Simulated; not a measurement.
# The (100) face of wurtzite AlN (16-atom slab): surface electronic structure, part 2 of 4

Aim: the bands that angle-resolved photoemission would see on the (100) face of wurtzite AlN (16-atom slab), and the vacuum level.

DFT, PBE, plane-wave PAW, scalar-relativistic; PAW set soft_1.

So far, gap on the k-mesh (eV): step 2 (the crystal that the slab is cut from) 4.21.

**4. Bands by layer**

This is the main run. States are solved along the surface zone's path and weighed by where they lie along the normal, since photoemission sees the top layers.

The input, input.yaml:

```yaml
crystal:
  lattice:
    - [3.113, 0.0, 0.0]
    - [0.0, 4.981, 0.0]
    - [0.0, 0.0, 21.98645694]
  atoms:
    - { symbol: Al, position: [1.0, 0.4777008099, 0.6950329059] }
    - { symbol: "N", position: [1.0, 0.1245307879, 0.7042487641] }
    - { symbol: Al, position: [0.5, 0.0101033215, 0.668031115] }
    - { symbol: "N", position: [0.5, 0.6270899344, 0.6654828157] }
    - { symbol: "N", position: [0.5, 0.12, 0.581745385] }
    - { symbol: Al, position: [0.5, 0.5, 0.581745385] }
    - { symbol: Al, position: [1.0, 0.0, 0.540872693] }
    - { symbol: "N", position: [1.0, 0.62, 0.540872693] }
    - { symbol: Al, position: [1.0, 0.5, 0.459127307] }
    - { symbol: "N", position: [1.0, 0.12, 0.459127307] }
    - { symbol: Al, position: [0.5, 0.0, 0.418254615] }
    - { symbol: "N", position: [0.5, 0.62, 0.418254615] }
    - { symbol: Al, position: [0.5, 0.5101033215, 0.331968885] }
    - { symbol: "N", position: [0.5, 0.1270899344, 0.3345171843] }
    - { symbol: "N", position: [1.0, 0.6245307879, 0.2957512359] }
    - { symbol: Al, position: [1.0, -0.0222991901, 0.3049670941] }
kpoints:
  mp_grid: { grid: [8, 6, 1] }
scf:
  occupations: { method: fermi_dirac, width: 0.02 }
  n_extra_bands: 13
hamiltonian:
  xc: pbe
  pseudopotentials: { kind: paw, paw: { folder: soft_1 } }
output:
  forces: true
  write_potential: true
  volumetric_format: []
  dos:
    projected: true
    de: 0.05
    e_range: [-30, 12]
    method: { smearing: { sigma: 0.12, scheme: gaussian } }
  eigenstates:
    kpoints:
      - [0.5, 0.0, 0.0]
      - [0.45833333, 0.0, 0.0]
      - [0.41666667, 0.0, 0.0]
      - [0.375, 0.0, 0.0]
      - [0.33333333, 0.0, 0.0]
      - [0.29166667, 0.0, 0.0]
      # [... 28 more points ...]
      - [0.5, 0.16666667, 0.0]
      - [0.5, 0.08333333, 0.0]
    e_range: [-8.0, 6.0]
    unfold:
      supercell_matrix: [[1, 0, 0], [0, 1, 0], [0, 0, 1]]
      layers:
        axis: 3
        edges: [0.12136, 0.376386, 0.419364, 0.580636, 0.623613, 0.886178]
```

Launch:

```sh
dft run input.yaml --threads 4 --pin off --max-ram 14336MiB --backend cpu --events-out ev --progress --plain --runs-dir out
```

Numbers of over 12 decimals in the logs are rounded to 6 here.

Log:

```text
[...]
Crystal: 16 atoms, lattice volume = 340.919 Å³
Basis set: ecut = 420 eV, 6683 PW (Γ), exchange–correlation on 48×72×300 points (8 copies of the dense FFT grid, shifted against one another)
Bands: 45, of which v1, the nominal top of the filled ones, is band 32 counted from 1 (31 counted from 0)
Symmetry: 4 space group operations
[...]
k-points: 20 of 48 (time reversal used)
[...]
SCF iter   1: F=—  HF=-7412.056734 eV  |F-HF|=—  |Δ(HF+E_count)|=         —  Δρ=1.29e-1  dr2=7.23e1  ethr=3.10e-3  ⟨swp⟩=8.9  Hψ=4839  notcnv=0  defer=13
[...]
SCF iter  11: F=-7389.821862 eV  HF=-7389.821862 eV  |F-HF|=7.27e-10  |Δ(HF+E_count)|=   2.21e-8  Δρ=2.68e-6  dr2=1.81e-8  ethr=1.56e-10  ⟨swp⟩=31.8  Hψ=11096  notcnv=0
SCF 1 converged in 11 iterations: F = -7389.821862 eV  dr2 = 1.81e-8
[...]
SCF converged after 11 iterations
Free energy (F): -7389.821862 eV
[...]
Internal energy: -7389.821862 eV  (E = F + TS)
E sigma→0 (E₀):  -7389.821862 eV
Fermi energy:    2.116235 eV
[...]
--- Forces (eV/Å), atoms counted from 1 ---
  atom   1  Al     0.00000000     0.00103122    -0.00938750
  atom   2  N      0.00000000    -0.00248147     0.00945832
  atom   3  Al    -0.00000000     0.00198686    -0.02324221
  atom   4  N      0.00000000     0.00425012     0.01551884
  atom   5  N      0.00000000    -0.14252086     0.10995893
  atom   6  Al    -0.00000000    -0.02078498    -0.40100417
  atom   7  Al     0.00000000     0.27747218     0.37685186
  atom   8  N      0.00000000    -0.11893610     0.39452403
  atom   9  Al     0.00000000     0.27747218    -0.37685186
  atom  10  N      0.00000000    -0.11893610    -0.39452403
  atom  11  Al    -0.00000000    -0.02078498     0.40100417
  atom  12  N      0.00000000    -0.14252086    -0.10995893
  atom  13  Al    -0.00000000     0.00198686     0.02324221
  atom  14  N      0.00000000     0.00425012    -0.01551884
  atom  15  N      0.00000000    -0.00248147    -0.00945832
  atom  16  Al     0.00000000     0.00103122     0.00938750
  max |Σ_I F_I| component: 3.39e-5 eV/Å
--- Band table (eV; the first three rows and the last of 20) ---
  k-point 0: bands = [... 28 lower, 0.4806, 0.5684, 0.6013, 0.7178, 3.3961, 3.7120, 5.7007, 6.1408, ... 9 higher]
  k-point 1: bands = [... 28 lower, 0.4370, 0.5245, 0.5346, 0.6637, 3.6836, 3.8694, 5.8452, 5.8573, ... 9 higher]
  k-point 2: bands = [... 28 lower, 0.3537, 0.4209, 0.5188, 0.6303, 4.0196, 4.0755, 5.6428, 5.9984, ... 9 higher]
  k-point 19: bands = [... 28 lower, -0.3407, -0.3407, 0.7757, 0.7757, 4.7310, 4.7310, 6.1423, 6.1423, ... 9 higher]
```

Elapsed: 46 s, on 4 threads of Intel Xeon at 2.50GHz (Skylake/Cascade Lake), shared host; peak memory 0.99 GiB.

This step gave:

```
free energy                                    : -7389.8219 eV
Fermi energy                                   : 2.116 eV
share of occupied states in no projected shell : 0.0081 of the occupied states in the window
```

A(k,E), total over k along the path and E. Zero: valence-band maximum.

Ten even steps from '0' (0.1 eV⁻¹) to '9' (9.0 eV⁻¹), each cell a mean:
```
3233334432334332345566555433344444333
4432211223443344443333332233332344444
2222112223333343222221001123344322222
0001100000001101100000000000000000000
2222221000000000000000011222222222222
0000012221000001222222211000000010000
0000000001222221000000000000000000000
0000000000000000000000000000000000000
0000000000000000000000000000000000000
0000000000000000000000000000000000000
0000000000000000000000000000000000000
2222223334566655444433222222222222222
1112334556777777654444322333222221111
3445544466555445688999999877889777543
7654334544333344567654444566655655677
3344443333444434631235433333334455223
3323455444222223123322332112232234643
7776544543332321113334432221000001257
5565555432222211132333355421000002455
1223553222222224421111235665443455321
3332111222222332122222211245666554443
0000000001111100000000000000122221000
```
Columns: k along the path (Å⁻¹) from 0 to 3.28 (not evenly spaced); rows upwards: E (eV) from -6.37 to 6.66.

A(k,E), top over k along the path and E. Zero: valence-band maximum.

Values in eV⁻¹, 12 rows by 16 columns, each cell a mean:
```
0.82 0.64 0.60 0.72 0.81 0.89 0.92 1.09 1.16 1.02 0.74 0.73 0.95 1.10 1.16 0.93
0.40 0.40 0.36 0.38 0.54 0.66 0.61 0.47 0.41 0.28 0.27 0.50 0.68 0.66 0.37 0.39
0.69 0.72 0.70 0.32 0.11 0.10 0.15 0.25 0.31 0.54 0.71 0.71 0.65 0.63 0.64 0.68
0.06 0.07 0.12 0.49 0.66 0.65 0.67 0.61 0.55 0.31 0.12 0.08 0.07 0.08 0.08 0.06
0.04 0.04 0.04 0.05 0.08 0.10 0.07 0.06 0.06 0.05 0.05 0.04 0.04 0.04 0.04 0.04
0.11 0.13 0.16 0.18 0.20 0.20 0.17 0.14 0.14 0.16 0.19 0.21 0.21 0.21 0.16 0.12
0.78 0.78 0.90 1.18 1.67 1.83 1.69 1.37 1.24 0.97 0.80 0.83 0.81 0.79 0.75 0.78
0.91 1.04 1.05 1.18 0.92 0.83 0.88 1.17 1.38 1.51 1.61 1.58 1.64 1.62 1.35 0.99
0.96 0.84 0.90 0.75 0.97 0.97 1.08 1.19 0.90 0.84 0.66 0.60 0.66 0.80 0.95 0.92
1.42 1.33 1.19 1.00 0.50 0.42 0.50 0.55 0.87 1.02 0.75 0.46 0.31 0.21 0.48 1.28
0.62 0.93 0.99 0.77 0.65 0.61 0.71 0.69 0.56 0.65 1.17 1.18 0.79 0.74 0.87 0.65
0.50 0.25 0.13 0.26 0.43 0.47 0.31 0.22 0.24 0.19 0.13 0.45 0.86 0.89 0.72 0.56
```
Columns: k along the path (Å⁻¹) from 0 to 3.28 (not evenly spaced); rows upwards: E (eV) from -6.37 to 6.66.

A(k,E), middle over k along the path and E. Zero: valence-band maximum.

Ten even steps from '0' (0.03 eV⁻¹) to '9' (4.01 eV⁻¹), each cell a mean:
```
1123222211122211123333455421223222111
3321100001222212322222211244321222233
1111111122222222112211000011233222221
0000000000000001100000000000000000000
0000000000000000000000000000000000000
0000000000000000000000000000000000000
0000000000000000000000000000000000000
0000000000000000000000000000000000000
0000000000000000000000000000000000000
0000000000000000000000000000000000000
0000000000000000000000000000000000000
0000011112233322211111100000000000000
1111233434555666533322222222211111111
3444332345555556799999887766677656543
5543334544333333456654445566544554465
2344444332222222421124322222344444222
3222345322111123112111332111221223543
5555432343333321112233322221000000145
4554344221111110121122223321000001344
2123442211111112310011134554322344322
3321011222222232122222211235666643333
0000000001111100000000000000111111000
```
Columns: k along the path (Å⁻¹) from 0 to 3.28 (not evenly spaced); rows upwards: E (eV) from -6.37 to 6.66.

Peaks of A(k,E) at the labelled points: for each region the eleven nearest the zero at most, each over 6 % of that point's highest, and the highest may be left out; weight and spread sum the levels within three half widths or 0.3 eV, so near peaks share levels. Peaks of the spectral function, the first 40 of 131 rows:

| point | weight on | E (eV) | A (1/eV) | weight near the peak | rms spread of levels (eV) |
| --- | --- | --- | --- | --- | --- |
| X | total | -4.49 | 4.898 | 4 | 0.213 |
| X | total | -3.79 | 8.369 | 6 | 0.156 |
| X | total | -3.31 | 3.838 | 4 | 0.32 |
| X | total | -2.95 | 3.974 | 3 | 0.224 |
| X | total | -2.79 | 3.875 | 2 | 0.106 |
| X | total | -2.11 | 7.669 | 5 | 0.142 |
| X | total | -1.87 | 6.679 | 7 | 0.254 |
| X | total | -1.55 | 5.571 | 4 | 0.165 |
| X | total | -1.03 | 2.959 | 1 | 0 |
| X | total | -0.19 | 4.428 | 2 | 0.019 |
| X | total | 4.09 | 4.371 | 2 | 0.006 |
| X | top | -5.45 | 1.34 | 0.77 | 0.087 |
| X | top | -4.47 | 0.918 | 0.737 | 0.214 |
| X | top | -3.79 | 2.155 | 1.532 | 0.142 |
| X | top | -3.31 | 1.053 | 0.799 | 0.257 |
| X | top | -2.77 | 0.898 | 0.35 | 0.089 |
| X | top | -2.13 | 2.244 | 1.299 | 0.125 |
| X | top | -1.53 | 0.895 | 0.592 | 0.174 |
| X | top | -1.03 | 0.615 | 0.197 | 0 |
| X | top | -0.19 | 1.961 | 0.913 | 0.019 |
| X | top | 4.09 | 1.862 | 0.864 | 0.006 |
| X | top | 5.61 | 1.343 | 0.831 | 0.117 |
| X | middle | -5.41 | 2.045 | 1.045 | 0.081 |
| X | middle | -4.53 | 2.258 | 1.526 | 0.2 |
| X | middle | -4.09 | 2.364 | 2.438 | 0.257 |
| X | middle | -3.77 | 3.151 | 2.062 | 0.166 |
| X | middle | -2.97 | 2.08 | 1.209 | 0.166 |
| X | middle | -2.11 | 2.217 | 1.739 | 0.151 |
| X | middle | -1.85 | 2.941 | 2.721 | 0.239 |
| X | middle | -1.57 | 2.67 | 2.003 | 0.154 |
| X | middle | -1.03 | 1.107 | 0.377 | 0 |
| X | middle | -0.21 | 0.347 | 0.118 | 0.019 |
| X | middle | 4.09 | 0.254 | 0.099 | 0.006 |
| Γ | total | -4.79 | 2.867 | 2 | 0.172 |
| Γ | total | -4.45 | 2.903 | 2 | 0.172 |
| Γ | total | -3.81 | 4.627 | 2 | 0.014 |
| Γ | total | -3.03 | 2.86 | 1 | 0 |
| Γ | total | -2.41 | 5.851 | 3 | 0.074 |
| Γ | total | -1.61 | 4.535 | 4 | 0.213 |
| Γ | total | -1.35 | 5.248 | 4 | 0.259 |

The DOS has structure finer than the step of the table below, so its rows give means over 1 eV, whole bins alone (the curve runs from -17.1 to 7.11 eV). Peaks (eV: height): total -2.6: 11.1, -1.1: 15.2, -0.1: 14.6, 6.4: 10.9; N 2p -4.8: 6.55, -2.6: 8.45, -1.1: 13.2, -0.1: 12.6; Al 3p -12.2: 2.34, 3.9: 3.81, 5.5: 3.46, 6.4: 4.82; N 2s -12.8: 5.27, -12.2: 6.38, 6.4: 1.41; Al 3s -14.8: 0.696, -4.8: 1.40, 3.9: 0.766, 5.6: 0.694.

Table of DOS by E, zero at the valence-band maximum; means over each step; values in states/eV/cell:

| E (eV) | total | N 2p | Al 3p | N 2s | Al 3s |
| --- | --- | --- | --- | --- | --- |
| -16 | 0.00154 | 0 | 1.0e-4 | 7.7e-4 | 6.6e-4 |
| -15 | 1.82 | 0.0172 | 0.442 | 0.936 | 0.423 |
| -14 | 4.79 | 0.0421 | 1.35 | 2.87 | 0.506 |
| -13 | 6.02 | 0.0454 | 1.57 | 4.03 | 0.357 |
| -12 | 3.37 | 0.0507 | 0.826 | 2.31 | 0.179 |
| -11 | 0 | 0 | 0 | 0 | 0 |
| -10 | 0 | 0 | 0 | 0 | 0 |
| -9 | 0 | 0 | 0 | 0 | 0 |
| -8 | 0 | 0 | 0 | 0 | 0 |
| -7 | 0 | 0 | 0 | 0 | 0 |
| -6 | 1.98 | 1.23 | 0.377 | 0.0487 | 0.319 |
| -5 | 8.33 | 5.36 | 1.37 | 0.339 | 1.21 |
| -4 | 5.35 | 3.64 | 0.811 | 0.278 | 0.585 |
| -3 | 7.34 | 5.41 | 1.22 | 0.192 | 0.445 |
| -2 | 9.62 | 7.74 | 1.32 | 0.139 | 0.307 |
| -1 | 10.7 | 9.35 | 1.02 | 0.0597 | 0.152 |
| 0 | 4.65 | 4.04 | 0.404 | 0.0805 | 0.0309 |
| 1 | 0 | 0 | 0 | 0 | 0 |
| 2 | 0.00582 | 4.0e-4 | 0.00128 | 0.00138 | 0.00246 |
| 3 | 1.39 | 0.242 | 0.650 | 0.142 | 0.291 |
| 4 | 2.60 | 0.318 | 1.67 | 0.144 | 0.370 |
| 5 | 3.04 | 0.455 | 1.47 | 0.418 | 0.209 |
| 6 | 7.15 | 0.862 | 2.97 | 0.952 | 0.487 |

Sums over each group's atoms; a table of it gives point samples, which can step over narrow peaks. The DOS of the group by E, zero at the valence-band maximum; 7 of 20 lines; values in states/eV:

| E (eV) | other layers: N 2p | middle: N 2p | layer 2: N 2p | layer 3: N 2p | layer 1: N 2p | other layers: Al 3p | other layers: N 2s |
| --- | --- | --- | --- | --- | --- | --- | --- |
| -16 | 0 | 0 | 0 | 0 | 0 | 0 | 0 |
| -15 | 0.00579 | 0.00399 | 0.00169 | 0.00171 | 0.00240 | 0.138 | 0.330 |
| -14 | 0.0159 | 0.0131 | 0.00548 | 0.00524 | 0.00522 | 0.610 | 1.18 |
| -13 | 0.0139 | 0.00861 | 0.00469 | 0.00342 | 0.00575 | 0.448 | 1.25 |
| -12 | 0.0212 | 4.0e-4 | 0.00456 | 7.5e-4 | 0.0159 | 0.338 | 0.909 |
| -11 | 0 | 0 | 0 | 0 | 0 | 0 | 0 |
| -10 | 0 | 0 | 0 | 0 | 0 | 0 | 0 |
| -9 | 0 | 0 | 0 | 0 | 0 | 0 | 0 |
| -8 | 0 | 0 | 0 | 0 | 0 | 0 | 0 |
| -7 | 0 | 0 | 0 | 0 | 0 | 0 | 0 |
| -6 | 0.198 | 0.151 | 0.125 | 0.0525 | 0.0200 | 0.0640 | 0.00449 |
| -5 | 1.91 | 1.62 | 0.920 | 0.685 | 0.305 | 0.487 | 0.103 |
| -4 | 1.22 | 0.678 | 0.714 | 0.352 | 0.149 | 0.254 | 0.0999 |
| -3 | 1.64 | 1.27 | 0.919 | 0.454 | 0.265 | 0.411 | 0.0561 |
| -2 | 2.47 | 2.57 | 0.800 | 0.905 | 0.762 | 0.459 | 0.0650 |
| -1 | 4.63 | 2.70 | 0.996 | 1.94 | 1.70 | 0.483 | 0.0279 |
| 0 | 4.32 | 0.262 | 0.189 | 0.676 | 3.46 | 0.406 | 0.102 |
| 1 | 0 | 0 | 0 | 0 | 0 | 0 | 0 |
| 2 | 0 | 0 | 0 | 0 | 0 | 0 | 0 |
| 3 | 0.0951 | 0.0218 | 0.0432 | 0.0103 | 0.0416 | 0.233 | 0.0803 |
| 4 | 0.175 | 0.0747 | 0.0633 | 0.00634 | 0.105 | 1.35 | 0.0676 |
| 5 | 0.134 | 0.0614 | 0.0592 | 0.0225 | 0.0528 | 0.465 | 0.119 |
| 6 | 0.172 | 0.159 | 0.0480 | 0.0769 | 0.0471 | 0.707 | 0.236 |

This run's widths, added to any smearing of the DOS itself: Gaussian 0.3 eV, Lorentzian 0.05 eV plus 0.03 an eV of depth. Intensity against binding energy, zero at the valence-band maximum; values in % of the maximum within 13 eV:

| binding energy (eV) | 21.2 eV | 100 eV | 1486.7 eV | 5414.7 eV | 8047.8 eV |
| --- | --- | --- | --- | --- | --- |
| -1 | 0.809 | 0.906 | 0.306 | 0.266 | 0.267 |
| 0 | 61.7 | 68.0 | 12.1 | 7.29 | 6.81 |
| 1 | 94.9 | 94.9 | 15.6 | 8.68 | 8.12 |
| 2 | 63.7 | 65.5 | 16.7 | 13.4 | 13.4 |
| 3 | 41.0 | 44.3 | 15.8 | 14.9 | 15.3 |
| 4 | 30.4 | 35.3 | 19.3 | 20.7 | 21.6 |
| 5 | 44.3 | 51.1 | 31.4 | 36.3 | 38.7 |
| 6 | 8.73 | 10.1 | 6.43 | 7.55 | 8.08 |
| 7 | 0.883 | 1.27 | 1.08 | 1.16 | 1.21 |
| 8 | 0.399 | 0.837 | 0.993 | 1.03 | 1.04 |
| 9 | 0.238 | 0.880 | 1.32 | 1.35 | 1.36 |
| 10 | 0.161 | 1.31 | 2.26 | 2.28 | 2.29 |
| 11 | 0.117 | 3.10 | 5.66 | 5.67 | 5.67 |
| 12 | - | 31.9 | 56.5 | 56.1 | 56.0 |
| 13 | - | 47.8 | 98.0 | 98.2 | 98.3 |
| 14 | - | 36.4 | 73.4 | 75.0 | 75.5 |
| 15 | - | 14.5 | 30.8 | 33.0 | 33.7 |
| 16 | - | 2.27 | 4.69 | 4.94 | 5.02 |
| 17 | - | 0.941 | 1.87 | 1.94 | 1.96 |

Maxima picked by a test of local sharpness, so broad peaks and shoulders can be missing; peaks within 0.45 eV of a curve's cut are left out. Valence peaks, by row:

| photon energy (eV) | binding energy (eV) | height (% of the maximum within 13 eV) | main shell | its share (%) |
| --- | --- | --- | --- | --- |
| 21.2 | 4.82 | 46.07 | N 2p | 98.37 |
| 21.2 | 3.22 | 41.57 | N 2p | 99.03 |
| 21.2 | 2.47 | 60.16 | N 2p | 99.34 |
| 21.2 | 1.12 | 100 | N 2p | 99.71 |
| 21.2 | 0.1199 | 70.58 | N 2p | 99.78 |
| 100 | 12.37 | 51.87 | N 2s | 91.83 |
| 100 | 4.82 | 53.82 | N 2p | 80.49 |
| 100 | 3.22 | 45.95 | N 2p | 85.89 |
| 100 | 2.47 | 63.04 | N 2p | 90.03 |
| 100 | 1.12 | 100 | N 2p | 95.66 |
| 100 | 0.06986 | 77.5 | N 2p | 94.28 |
| 1487 | 12.82 | 100 | N 2s | 93.26 |
| 1487 | 4.82 | 32.97 | Al 3s | 51.81 |
| 1487 | 3.32 | 19.4 | Al 3s | 39.87 |
| 1487 | 2.57 | 18.93 | Al 3s | 32.82 |
| 1487 | 1.22 | 17.51 | N 2p | 56.77 |
| 1487 | 0.06986 | 13.67 | N 2p | 51.16 |
| 5415 | 12.87 | 100 | N 2s | 91.83 |
| 5415 | 4.82 | 37.56 | Al 3s | 70.13 |
| 5415 | 3.37 | 19.58 | Al 3s | 61.24 |
| 5415 | 2.57 | 16.51 | Al 3s | 58.01 |
| 5415 | 0.06986 | 8.211 | N 2s | 53.32 |
| 8048 | 12.87 | 100 | N 2s | 91.23 |
| 8048 | 4.87 | 39.85 | Al 3s | 74.45 |
| 8048 | 3.37 | 20.37 | Al 3s | 65.37 |
| 8048 | 2.57 | 16.83 | Al 3s | 63.23 |
| 8048 | 0.06986 | 7.659 | N 2s | 56.75 |

The planar mean, electrostatic potential oscillates, so the rows of the table below give means over windows of 1 Å about each position, cut where the curve ends. Its maxima inside the range that stand out by 2 % of the span (Å: eV): 8.2: 0.836, 11.0: 0.568, 13.8: 0.836. Its minima: 7.0: -7.17, 9.7: -6.86, 12.3: -6.86, 15.0: -7.17.

From the valence-band maximum. Table of planar mean, electrostatic potential by z; means over each step:

z (Å), planar mean, electrostatic potential (eV) and a bar from the least value:
```
        0       5.59 ##############################
        1       5.59 ##############################
        2       5.59 ##############################
        3       5.59 ##############################
        4       5.56 ##############################
        5       5.11 #############################
        6      -0.44 ###############
        7      -6.54 
        8      -1.39 #############
        9      -3.71 #######
       10      -5.28 ###
       11      -0.75 ##############
       12      -5.32 ###
       13      -3.62 #######
       14      -1.47 #############
       15      -6.54 
       16      -0.31 ###############
       17       5.13 #############################
       18       5.56 ##############################
       19       5.59 ##############################
       20       5.59 ##############################
       21       5.59 ##############################
```

The intensity has structure finer than the step of the table below, so its rows give means over 1 eV, whole bins alone (the curve runs from -17.1 to 1.41 eV). Peaks (eV: height): Al K-beta -13.1: 100.0, -5.0: 86.9, -2.4: 97.4; Al K-beta, E along x -12.9: 108, -5.1: 82.3, -2.3: 109; Al K-beta, E along y -13.0: 116, -4.9: 94.0, -1.4: 95.5; Al K-beta, E along z -13.5: 82.8, -5.1: 85.9, -2.6: 110; Al L2,3 -14.3: 39.8, -5.0: 100.0.

Shapes are the site's partial DOS without matrix elements, which overweights lines from ligand s bands. Intensity against emission energy less the core level's binding energy, zero at the valence-band maximum; means over each step; 7 of 9 lines; values in % of the unpolarised maximum:

| emission energy less the core level's binding energy (eV) | Al K-beta | Al K-beta, E along x | Al K-beta, E along y | Al K-beta, E along z | Al L2,3 | N K | N K, E along x |
| --- | --- | --- | --- | --- | --- | --- | --- |
| -16 | 10.4 | 11.1 | 11.0 | 9.22 | 5.05 | 0.0969 | 0.0941 |
| -15 | 38.8 | 41.6 | 40.4 | 34.6 | 29.6 | 0.244 | 0.226 |
| -14 | 83.2 | 93.7 | 83.2 | 72.6 | 38.8 | 0.441 | 0.418 |
| -13 | 97.6 | 106 | 112 | 74.7 | 30.1 | 0.549 | 0.387 |
| -12 | 57.9 | 72.6 | 64.9 | 36.2 | 15.0 | 0.515 | 0.340 |
| -11 | 13.5 | 16.9 | 14.7 | 8.93 | 2.01 | 0.237 | 0.227 |
| -10 | 5.80 | 6.71 | 6.28 | 4.42 | 0.915 | 0.273 | 0.284 |
| -9 | 4.18 | 4.58 | 4.45 | 3.52 | 0.718 | 0.388 | 0.413 |
| -8 | 4.42 | 4.59 | 4.64 | 4.02 | 0.841 | 0.644 | 0.697 |
| -7 | 7.85 | 7.76 | 8.40 | 7.39 | 1.86 | 1.54 | 1.72 |
| -6 | 37.4 | 36.5 | 39.3 | 36.4 | 31.0 | 14.6 | 17.5 |
| -5 | 82.7 | 78.1 | 88.1 | 82.0 | 92.8 | 44.1 | 44.7 |
| -4 | 71.2 | 66.1 | 75.2 | 72.4 | 53.7 | 37.6 | 40.4 |
| -3 | 86.8 | 90.3 | 71.7 | 98.3 | 37.4 | 50.0 | 56.1 |
| -2 | 96.5 | 105 | 84.0 | 100 | 27.4 | 73.5 | 79.5 |
| -1 | 74.5 | 69.1 | 75.2 | 79.3 | 13.8 | 83.9 | 82.7 |
| 0 | 33.8 | 23.3 | 23.4 | 54.6 | 3.29 | 39.7 | 24.3 |

Window up to 7.1 eV. Shell moments, by row:

| element | shell | occupied states an atom | centre of occupied part (eV) | rms width of occupied part (eV) | centre up to the window's top (eV) | rms width up to the window's top (eV) |
| --- | --- | --- | --- | --- | --- | --- |
| Al | 3s | 0.5649 | -7.227 | 4.727 | -3.918 | 6.824 |
| Al | 3p | 1.339 | -7.055 | 5.228 | -1.442 | 7.378 |
| N | 2s | 1.41 | -12.28 | 3.067 | -9.268 | 7.303 |
| N | 2p | 4.615 | -2.495 | 1.799 | -2.006 | 2.604 |

The spectra weight each projected shell by its atomic cross section (Dirac–Hartree–Slater) and angular factor, for unpolarised light with the analyser at 90° from the beam. Broadening, on top of any smearing of the DOS itself: a Gaussian of 0.3 eV and a Lorentzian of 0.05 eV plus 0.03 times the binding energy (full widths), Fermi edge at 300 K. Each atom is damped by exp[−depth/(λ cos θ)], θ = 0° from the normal, λ from the universal curve. Curves are cut 10 eV under the photon energy, above any shell that the free atom's threshold puts out of reach, or at the lower edge of the window: 11.2 eV at 21.2 eV, 17.1 eV at 100 eV, 17.1 eV at 1486.7 eV, 17.1 eV at 5414.7 eV and 17.1 eV at 8047.8 eV. Dipole terms alone, which is rough above 3 keV; no background, satellites or final-state effects.

[end of part 2 of 4]

[Logs are printed without paths, hosts, clocks, repeated set-up lines and the standing remarks that a program may print on its own settings, such as how far it seeks lower states.]

[Hosts, paths, dates, database ids (printed as entryN), source tags and the programs' standing remarks are cut or masked in the printed files.]

[Maps of the electrostatic potential energy from the program leave out the sawtooth potential of an applied field or a dipole correction, so their vacuum need not be flat; work functions include it.]
